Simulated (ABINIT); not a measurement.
# Beyond one shot: CsSnBr3 (Pm-3m), part 3 of 4

Aim: iterate the self-energy on CsSnBr3 (Pm-3m) and follow the gap from cycle to cycle.

ABINIT 10.8.3; PBE and many-body steps on it, plane waves. Known limits of the many-body steps: not at the basis limit; mesh may overstate the screening; screening runs away on this mesh; no spin-orbit coupling; coarse k mesh.

So far. Step 11 (Self-consistent COHSEX, cycle 3): Against the cycle before, the gap moves by +0.048 eV.

**14. Self-consistent COHSEX, cycle 4**

This step: self-consistent COHSEX on PBE, plane waves, norm-conserving pseudopotentials.

Contents of run.abi:

```
acell 3*1.0 Angstrom
rprim 
  5.839005610000 0.000000000000 0.000000000000
  0.000000000000 5.839005610000 0.000000000000
  0.000000000000 0.000000000000 5.839005610000
ntypat 3
znucl 55 50 35
natom 5
typat 1 2 3 3 3
xred 
  0.000000000000 0.000000000000 0.000000000000
  0.500000000000 0.500000000000 0.500000000000
  0.500000000000 0.000000000000 0.500000000000
  0.500000000000 0.500000000000 0.000000000000
  0.000000000000 0.500000000000 0.500000000000
pp_dirpath "pseudos"
pseudos "Cs.upf, Sn.upf, Br.upf"
ecut 38
ngkpt 2 2 2
nshiftk 1
shiftk 0 0 0
kptopt 1
chksymbreak 0
istwfk *1
occopt 1
irdwfk 1
optdriver 4
nband 191
gwcalctyp 27
ecutsigx 38
symsigma 0
nkptgw 4
kptgw 
  0.0000000000 0.0000000000 0.0000000000
  0.5000000000 0.0000000000 0.0000000000
  0.5000000000 0.5000000000 0.0000000000
  0.5000000000 0.5000000000 0.5000000000
bdgw 
  29 71
  29 71
  29 71
  29 71
ecuteps 4
irdscr 1
irdqps 1
rhoqpmix 0.3
indata_prefix "in"
outdata_prefix "out"
tmpdata_prefix "tmp"
```

Run with:

```bash
$ OMP_NUM_THREADS=1 mpirun -n 8 abinit run.abi > log
```

Output:

```text
.Version 10.8.3 of ABINIT. v10.8.2 released Aug 2026.

 Symmetries : space group Pm -3 m (#221); Bravais cP (primitive cubic)
[... echo of the input left out ...]
== DATASET  1 ==================================================================
-   mpi_nproc: 8, omp_nthreads: 1 (-1 if OMP is not activated)

--- !DatasetInfo
iteration_state: {dtset: 1, }
dimensions: {natom: 5, nkpt: 4, mband: 191, nsppol: 1, nspinor: 1, nspden: 1, mpw: 15155, }
cutoff_energies: {ecut:  38.0, pawecutdg:  -1.0, }
[...]
.  kptgw no:  2; Maximum DeltaE = (  -0.000   0.000) for band index: 12
.  kptgw no:  3; Maximum DeltaE = (   0.009  -0.000) for band index: 12
.  kptgw no:  4; Maximum DeltaE = (   0.005   0.000) for band index: 12

== END DATASET(S) ==============================================================
================================================================================

 -outvars: echo values of variables after computation  --------
           etotal      0.0000000000E+00
            nband         191
             nkpt           4
          spgroup         221
 [... the other variables as echoed above ...]

 Calculation completed.
```

The job ended after 91 s (8 MPI ranks of Intel Xeon Platinum 8488C (Sapphire Rapids), shared host; peak memory 9.5 GiB).

This step gave:

```yaml
quasiparticle_gap_on_the_mesh: 2.507 eV
gap_of_the_density_functional_on_the_mesh: 0.5029 eV
k_of_the_valence_top: 0.5, 0.5, 0.5
k_of_the_conduction_bottom: 0.5, 0.5, 0.5
least_direct_quasiparticle_gap_on_the_computed_points: 2.507 eV
```

Against the cycle before, the gap moves by −0.084 eV.

**15. Screening, 2×2×2 mesh, 191 bands, screening to 108.8 eV**

This step: RPA screening on PBE, plane waves, norm-conserving pseudopotentials.

Changes to run.abi since step 14:

```diff
@@ -26,22 +26,15 @@
 irdwfk 1
-optdriver 4
+optdriver 3
 nband 191
+ecuteps 4
+inclvkb 2
+awtr 1
+symchi 1
 gwcalctyp 27
-ecutsigx 38
-symsigma 0
-nkptgw 4
-kptgw 
-  0.0000000000 0.0000000000 0.0000000000
-  0.5000000000 0.0000000000 0.0000000000
-  0.5000000000 0.5000000000 0.0000000000
-  0.5000000000 0.5000000000 0.5000000000
-bdgw 
-  29 71
-  29 71
-  29 71
-  29 71
-ecuteps 4
-irdscr 1
-irdqps 1
-rhoqpmix 0.3
+nfreqre 1
+nfreqim 0
+mbpt_sciss 2.335 eV
+nqptdm 1
+qptdm 
+  0 0 0
 indata_prefix "in"
```

Output:

```text
.Version 10.8.3 of ABINIT. v10.8.2 released Aug 2026.

 Symmetries : space group Pm -3 m (#221); Bravais cP (primitive cubic)
[... echo of the input left out ...]
== DATASET  1 ==================================================================
-   mpi_nproc: 8, omp_nthreads: 1 (-1 if OMP is not activated)

--- !DatasetInfo
iteration_state: {dtset: 1, }
dimensions: {natom: 5, nkpt: 4, mband: 191, nsppol: 1, nspinor: 1, nspden: 1, mpw: 15155, }
cutoff_energies: {ecut:  38.0, pawecutdg:  -1.0, }
[...]
[... chi0 elements left out ...]
 For q-point:  0.000010 0.000020 0.000030
  dielectric constant =  27.1818
  dielectric constant without local fields =  29.3448

  Average fulfillment of the sum rule on Im[epsilon] for q-point    1 :     49.49  [%]
[... wings left out ...]
== END DATASET(S) ==============================================================
================================================================================

 -outvars: echo values of variables after computation  --------
           etotal      0.0000000000E+00
            nband         191
             nkpt           4
          spgroup         221
 [... the other variables as echoed above ...]

 Calculation completed.
```

Elapsed: 60 s, on 8 MPI ranks; peak memory 5.2 GiB; 7.9 min of CPU time.

This step gave:

| Item | Value |
| --- | --- |
| ε∞ with local fields, on this mesh, along the program's q direction | 27.18 |
| the same without local fields | 29.34 |
| plasma frequency | 23.83 eV |
| plane waves in the screening matrix | 485 |

This screening uses the functional's bands under a rigid shift, the mean opening of the cycle before.

**16. Screening, 2×2×2 mesh, 191 bands, screening to 108.8 eV**

This step: RPA screening on PBE from quasiparticle energies and orbitals, plane waves, norm-conserving pseudopotentials.

Changes to run.abi since step 15:

```diff
@@ -35,6 +35,8 @@
 nfreqim 0
-mbpt_sciss 2.335 eV
-nqptdm 1
+irdqps 1
+nqptdm 3
 qptdm 
-  0 0 0
+  0.5000000000 0.0000000000 0.0000000000
+  0.5000000000 0.5000000000 0.0000000000
+  0.5000000000 0.5000000000 0.5000000000
 indata_prefix "in"
```

Contents of mrgscr.stdin:

```
2
merged
q0_SCR
out_SCR
1
```

Run with:

```bash
$ OMP_NUM_THREADS=1 mpirun -n 8 abinit run.abi > log; mrgscr < mrgscr.stdin
```

Output:

```text
.Version 10.8.3 of ABINIT. v10.8.2 released Aug 2026.

 Symmetries : space group Pm -3 m (#221); Bravais cP (primitive cubic)
[... echo of the input left out ...]
== DATASET  1 ==================================================================
-   mpi_nproc: 8, omp_nthreads: 1 (-1 if OMP is not activated)

--- !DatasetInfo
iteration_state: {dtset: 1, }
dimensions: {natom: 5, nkpt: 4, mband: 191, nsppol: 1, nspinor: 1, nspden: 1, mpw: 15155, }
cutoff_energies: {ecut:  38.0, pawecutdg:  -1.0, }
[...]
q-point number  1        q = ( 0.500000, 0.000000, 0.000000) [r.l.u.]
--------------------------------------------------------------------------------
[... chi0 elements left out ...]
  Average fulfillment of the sum rule on Im[epsilon] for q-point    2 :     55.05  [%]

--------------------------------------------------------------------------------
  q-point number  2        q = ( 0.500000, 0.500000, 0.000000) [r.l.u.]
--------------------------------------------------------------------------------
[... chi0 elements left out ...]
  Average fulfillment of the sum rule on Im[epsilon] for q-point    3 :     53.58  [%]

 [... 1 further q-points ...]
```

Wall time 26 s (8 MPI ranks); peak memory 4.2 GiB; 3.4 min of CPU time.

Numbers from this step:

```
plasma frequency                    : 23.83 eV
plane waves in the screening matrix : 485
```

This screening reads the quasiparticle levels of the cycle before.

**17. Self-consistent COHSEX, cycle 5**

This step: self-consistent COHSEX on PBE, plane waves, norm-conserving pseudopotentials.

Changes to run.abi since step 16:

```diff
@@ -26,14 +26,10 @@
 irdwfk 1
-optdriver 3
+optdriver 4
 nband 191
-ecuteps 4
-inclvkb 2
-awtr 1
-symchi 1
 gwcalctyp 27
-nfreqre 1
-nfreqim 0
-irdqps 1
-nqptdm 3
-qptdm 
+ecutsigx 38
+symsigma 0
+nkptgw 4
+kptgw 
+  0.0000000000 0.0000000000 0.0000000000
   0.5000000000 0.0000000000 0.0000000000
@@ -41,2 +37,11 @@
   0.5000000000 0.5000000000 0.5000000000
+bdgw 
+  29 71
+  29 71
+  29 71
+  29 71
+ecuteps 4
+irdscr 1
+irdqps 1
+rhoqpmix 0.3
 indata_prefix "in"
```

Run with:

```bash
$ OMP_NUM_THREADS=1 mpirun -n 8 abinit run.abi > log
```

Output:

```text
.Version 10.8.3 of ABINIT. v10.8.2 released Aug 2026.

 Symmetries : space group Pm -3 m (#221); Bravais cP (primitive cubic)
[... echo of the input left out ...]
== DATASET  1 ==================================================================
-   mpi_nproc: 8, omp_nthreads: 1 (-1 if OMP is not activated)

--- !DatasetInfo
iteration_state: {dtset: 1, }
dimensions: {natom: 5, nkpt: 4, mband: 191, nsppol: 1, nspinor: 1, nspden: 1, mpw: 15155, }
cutoff_energies: {ecut:  38.0, pawecutdg:  -1.0, }
[...]
.  kptgw no:  2; Maximum DeltaE = (  -0.020  -0.000) for band index: 12
.  kptgw no:  3; Maximum DeltaE = (  -0.018  -0.000) for band index: 12
.  kptgw no:  4; Maximum DeltaE = (  -0.021  -0.000) for band index: 12

== END DATASET(S) ==============================================================
================================================================================

 -outvars: echo values of variables after computation  --------
           etotal      0.0000000000E+00
            nband         191
             nkpt           4
          spgroup         221
 [... the other variables as echoed above ...]

 Calculation completed.
```

Elapsed: 1.7 min, on 8 MPI ranks; peak memory 9.5 GiB; 13 min of CPU time.

Numbers from this step:

- quasiparticle gap on the mesh: 2.42 eV
- gap of the density functional on the mesh: 0.5029 eV
- k of the valence top: 0.5, 0.5, 0.5
- k of the conduction bottom: 0.5, 0.5, 0.5
- least direct quasiparticle gap on the computed points: 2.42 eV

Against the cycle before, the gap moves by −0.087 eV.

**18. Screening, 2×2×2 mesh, 191 bands, screening to 108.8 eV**

This step: RPA screening on PBE, plane waves, norm-conserving pseudopotentials.

Changes to run.abi since step 17:

```diff
@@ -26,22 +26,15 @@
 irdwfk 1
-optdriver 4
+optdriver 3
 nband 191
+ecuteps 4
+inclvkb 2
+awtr 1
+symchi 1
 gwcalctyp 27
-ecutsigx 38
-symsigma 0
-nkptgw 4
-kptgw 
-  0.0000000000 0.0000000000 0.0000000000
-  0.5000000000 0.0000000000 0.0000000000
-  0.5000000000 0.5000000000 0.0000000000
-  0.5000000000 0.5000000000 0.5000000000
-bdgw 
-  29 71
-  29 71
-  29 71
-  29 71
-ecuteps 4
-irdscr 1
-irdqps 1
-rhoqpmix 0.3
+nfreqre 1
+nfreqim 0
+mbpt_sciss 2.241 eV
+nqptdm 1
+qptdm 
+  0 0 0
 indata_prefix "in"
```

Output:

```text
.Version 10.8.3 of ABINIT. v10.8.2 released Aug 2026.

 Symmetries : space group Pm -3 m (#221); Bravais cP (primitive cubic)
[... echo of the input left out ...]
== DATASET  1 ==================================================================
-   mpi_nproc: 8, omp_nthreads: 1 (-1 if OMP is not activated)

--- !DatasetInfo
iteration_state: {dtset: 1, }
dimensions: {natom: 5, nkpt: 4, mband: 191, nsppol: 1, nspinor: 1, nspden: 1, mpw: 15155, }
cutoff_energies: {ecut:  38.0, pawecutdg:  -1.0, }
[...]
[... chi0 elements left out ...]
 For q-point:  0.000010 0.000020 0.000030
  dielectric constant =  27.9462
  dielectric constant without local fields =  30.2130

  Average fulfillment of the sum rule on Im[epsilon] for q-point    1 :     49.32  [%]
[... wings left out ...]
== END DATASET(S) ==============================================================
================================================================================

 -outvars: echo values of variables after computation  --------
           etotal      0.0000000000E+00
            nband         191
             nkpt           4
          spgroup         221
 [... the other variables as echoed above ...]

 Calculation completed.
```

It took 58 s on 8 MPI ranks; peak memory 5.2 GiB; 7.7 min of CPU time.

Numbers from this step:

- ε∞ with local fields, on this mesh, along the program's q direction: 27.95
- the same without local fields: 30.21
- plasma frequency: 23.83 eV
- plane waves in the screening matrix: 485

This screening uses the functional's bands under a rigid shift, the mean opening of the cycle before.

**19. Screening, 2×2×2 mesh, 191 bands, screening to 108.8 eV**

This step: RPA screening on PBE from quasiparticle energies and orbitals, plane waves, norm-conserving pseudopotentials.

Changes to run.abi since step 18:

```diff
@@ -35,6 +35,8 @@
 nfreqim 0
-mbpt_sciss 2.241 eV
-nqptdm 1
+irdqps 1
+nqptdm 3
 qptdm 
-  0 0 0
+  0.5000000000 0.0000000000 0.0000000000
+  0.5000000000 0.5000000000 0.0000000000
+  0.5000000000 0.5000000000 0.5000000000
 indata_prefix "in"
```

mrgscr.stdin is that of step 16.

Run with:

```bash
$ OMP_NUM_THREADS=1 mpirun -n 8 abinit run.abi > log; mrgscr < mrgscr.stdin
```

Output:

```text
.Version 10.8.3 of ABINIT. v10.8.2 released Aug 2026.

 Symmetries : space group Pm -3 m (#221); Bravais cP (primitive cubic)
[... echo of the input left out ...]
== DATASET  1 ==================================================================
-   mpi_nproc: 8, omp_nthreads: 1 (-1 if OMP is not activated)

--- !DatasetInfo
iteration_state: {dtset: 1, }
dimensions: {natom: 5, nkpt: 4, mband: 191, nsppol: 1, nspinor: 1, nspden: 1, mpw: 15155, }
cutoff_energies: {ecut:  38.0, pawecutdg:  -1.0, }
[...]
q-point number  1        q = ( 0.500000, 0.000000, 0.000000) [r.l.u.]
--------------------------------------------------------------------------------
[... chi0 elements left out ...]
  Average fulfillment of the sum rule on Im[epsilon] for q-point    2 :     55.01  [%]

--------------------------------------------------------------------------------
  q-point number  2        q = ( 0.500000, 0.500000, 0.000000) [r.l.u.]
--------------------------------------------------------------------------------
[... chi0 elements left out ...]
  Average fulfillment of the sum rule on Im[epsilon] for q-point    3 :     53.55  [%]

 [... 1 further q-points ...]
```

Wall time 29 s (8 MPI ranks); peak memory 4.2 GiB.

Numbers from this step:

- plasma frequency: 23.83 eV
- plane waves in the screening matrix: 485

This screening reads the quasiparticle levels of the cycle before.

**20. Self-consistent COHSEX, cycle 6**

This step: self-consistent COHSEX on PBE, plane waves, norm-conserving pseudopotentials.

Changes to run.abi since step 19:

```diff
@@ -26,14 +26,10 @@
 irdwfk 1
-optdriver 3
+optdriver 4
 nband 191
-ecuteps 4
-inclvkb 2
-awtr 1
-symchi 1
 gwcalctyp 27
-nfreqre 1
-nfreqim 0
-irdqps 1
-nqptdm 3
-qptdm 
+ecutsigx 38
+symsigma 0
+nkptgw 4
+kptgw 
+  0.0000000000 0.0000000000 0.0000000000
   0.5000000000 0.0000000000 0.0000000000
@@ -41,2 +37,11 @@
   0.5000000000 0.5000000000 0.5000000000
+bdgw 
+  29 71
+  29 71
+  29 71
+  29 71
+ecuteps 4
+irdscr 1
+irdqps 1
+rhoqpmix 0.3
 indata_prefix "in"
```

Run with:

```bash
$ OMP_NUM_THREADS=1 mpirun -n 8 abinit run.abi > log
```

Output:

```text
.Version 10.8.3 of ABINIT. v10.8.2 released Aug 2026.

 Symmetries : space group Pm -3 m (#221); Bravais cP (primitive cubic)
[... echo of the input left out ...]
== DATASET  1 ==================================================================
-   mpi_nproc: 8, omp_nthreads: 1 (-1 if OMP is not activated)

--- !DatasetInfo
iteration_state: {dtset: 1, }
dimensions: {natom: 5, nkpt: 4, mband: 191, nsppol: 1, nspinor: 1, nspden: 1, mpw: 15155, }
cutoff_energies: {ecut:  38.0, pawecutdg:  -1.0, }
[...]
.  kptgw no:  2; Maximum DeltaE = (  -0.018  -0.000) for band index: 12
.  kptgw no:  3; Maximum DeltaE = (  -0.018   0.000) for band index: 12
.  kptgw no:  4; Maximum DeltaE = (  -0.020   0.000) for band index: 12

== END DATASET(S) ==============================================================
================================================================================

 -outvars: echo values of variables after computation  --------
           etotal      0.0000000000E+00
            nband         191
             nkpt           4
          spgroup         221
 [... the other variables as echoed above ...]

 Calculation completed.
```

Wall time 97 s (8 MPI ranks); peak memory 9.5 GiB.

Numbers from this step:

| Quantity | Value |
| --- | --- |
| quasiparticle gap on the mesh | 2.363 eV |
| gap of the density functional on the mesh | 0.5029 eV |
| k of the valence top | 0.5, 0.5, 0.5 |
| k of the conduction bottom | 0.5, 0.5, 0.5 |
| least direct quasiparticle gap on the computed points | 2.363 eV |

Against the cycle before, the gap moves by −0.057 eV.

**21. Screening, 2×2×2 mesh, 191 bands, screening to 108.8 eV**

This step: RPA screening on PBE, plane waves, norm-conserving pseudopotentials.

Changes to run.abi since step 20:

```diff
@@ -26,22 +26,15 @@
 irdwfk 1
-optdriver 4
+optdriver 3
 nband 191
+ecuteps 4
+inclvkb 2
+awtr 1
+symchi 1
 gwcalctyp 27
-ecutsigx 38
-symsigma 0
-nkptgw 4
-kptgw 
-  0.0000000000 0.0000000000 0.0000000000
-  0.5000000000 0.0000000000 0.0000000000
-  0.5000000000 0.5000000000 0.0000000000
-  0.5000000000 0.5000000000 0.5000000000
-bdgw 
-  29 71
-  29 71
-  29 71
-  29 71
-ecuteps 4
-irdscr 1
-irdqps 1
-rhoqpmix 0.3
+nfreqre 1
+nfreqim 0
+mbpt_sciss 2.182 eV
+nqptdm 1
+qptdm 
+  0 0 0
 indata_prefix "in"
```

Output:

```text
.Version 10.8.3 of ABINIT. v10.8.2 released Aug 2026.

 Symmetries : space group Pm -3 m (#221); Bravais cP (primitive cubic)
[... echo of the input left out ...]
== DATASET  1 ==================================================================
-   mpi_nproc: 8, omp_nthreads: 1 (-1 if OMP is not activated)

--- !DatasetInfo
iteration_state: {dtset: 1, }
dimensions: {natom: 5, nkpt: 4, mband: 191, nsppol: 1, nspinor: 1, nspden: 1, mpw: 15155, }
cutoff_energies: {ecut:  38.0, pawecutdg:  -1.0, }
[...]
[... chi0 elements left out ...]
 For q-point:  0.000010 0.000020 0.000030
  dielectric constant =  28.4507
  dielectric constant without local fields =  30.7874

  Average fulfillment of the sum rule on Im[epsilon] for q-point    1 :     49.21  [%]
[... wings left out ...]
== END DATASET(S) ==============================================================
================================================================================

 -outvars: echo values of variables after computation  --------
           etotal      0.0000000000E+00
            nband         191
             nkpt           4
          spgroup         221
 [... the other variables as echoed above ...]

 Calculation completed.
```

Wall time 56 s (8 MPI ranks); peak memory 5.2 GiB.

Numbers from this step:

```yaml
eps_infinity_with_local_fields_on_this_mesh_along_the_program_s_q_direction: 28.45
the_same_without_local_fields: 30.79
plasma_frequency: 23.83 eV
plane_waves_in_the_screening_matrix: 485
```

This screening uses the functional's bands under a rigid shift, the mean opening of the cycle before.

**22. Screening, 2×2×2 mesh, 191 bands, screening to 108.8 eV**

This step: RPA screening on PBE from quasiparticle energies and orbitals, plane waves, norm-conserving pseudopotentials.

Changes to run.abi since step 21:

```diff
@@ -35,6 +35,8 @@
 nfreqim 0
-mbpt_sciss 2.182 eV
-nqptdm 1
+irdqps 1
+nqptdm 3
 qptdm 
-  0 0 0
+  0.5000000000 0.0000000000 0.0000000000
+  0.5000000000 0.5000000000 0.0000000000
+  0.5000000000 0.5000000000 0.5000000000
 indata_prefix "in"
```

mrgscr.stdin is that of step 19.

Run with:

```bash
$ OMP_NUM_THREADS=1 mpirun -n 8 abinit run.abi > log; mrgscr < mrgscr.stdin
```

Output:

```text
.Version 10.8.3 of ABINIT. v10.8.2 released Aug 2026.

 Symmetries : space group Pm -3 m (#221); Bravais cP (primitive cubic)
[... echo of the input left out ...]
== DATASET  1 ==================================================================
-   mpi_nproc: 8, omp_nthreads: 1 (-1 if OMP is not activated)

--- !DatasetInfo
iteration_state: {dtset: 1, }
dimensions: {natom: 5, nkpt: 4, mband: 191, nsppol: 1, nspinor: 1, nspden: 1, mpw: 15155, }
cutoff_energies: {ecut:  38.0, pawecutdg:  -1.0, }
[...]
q-point number  1        q = ( 0.500000, 0.000000, 0.000000) [r.l.u.]
--------------------------------------------------------------------------------
[... chi0 elements left out ...]
  Average fulfillment of the sum rule on Im[epsilon] for q-point    2 :     54.99  [%]

--------------------------------------------------------------------------------
  q-point number  2        q = ( 0.500000, 0.500000, 0.000000) [r.l.u.]
--------------------------------------------------------------------------------
[... chi0 elements left out ...]
  Average fulfillment of the sum rule on Im[epsilon] for q-point    3 :     53.53  [%]

 [... 1 further q-points ...]
```

Wall time 34 s (8 MPI ranks); peak memory 4.2 GiB.

Numbers from this step:

- plasma frequency: 23.83 eV
- plane waves in the screening matrix: 485

This screening reads the quasiparticle levels of the cycle before.

(Part 3 of 4 ends here.)

[Paths, hosts, dates, memory and timing lines, banners, echoed tables and standing remarks are left out of the program output.]

[Logs are printed without paths, hosts, clocks, repeated set-up lines and the standing remarks that a program may print on its own settings, such as how far it seeks lower states.]

[Runs of the session that timed out or met a known fault of the program may be left out.]

[Hosts, paths, dates, database ids (printed as entryN), source tags and the programs' standing remarks are cut or masked in the printed files.]

[G0W0 gaps are taken among the corrected bands and points alone; a level outside them can change the order at an edge.]

[Where the unnamed code stands beside ABINIT at settings called matched, ABINIT's density can come from a denser mesh and the files from another edition; pairs whose starting gaps differed by over 0.03 eV were left out, so agreement reads better than it is.]
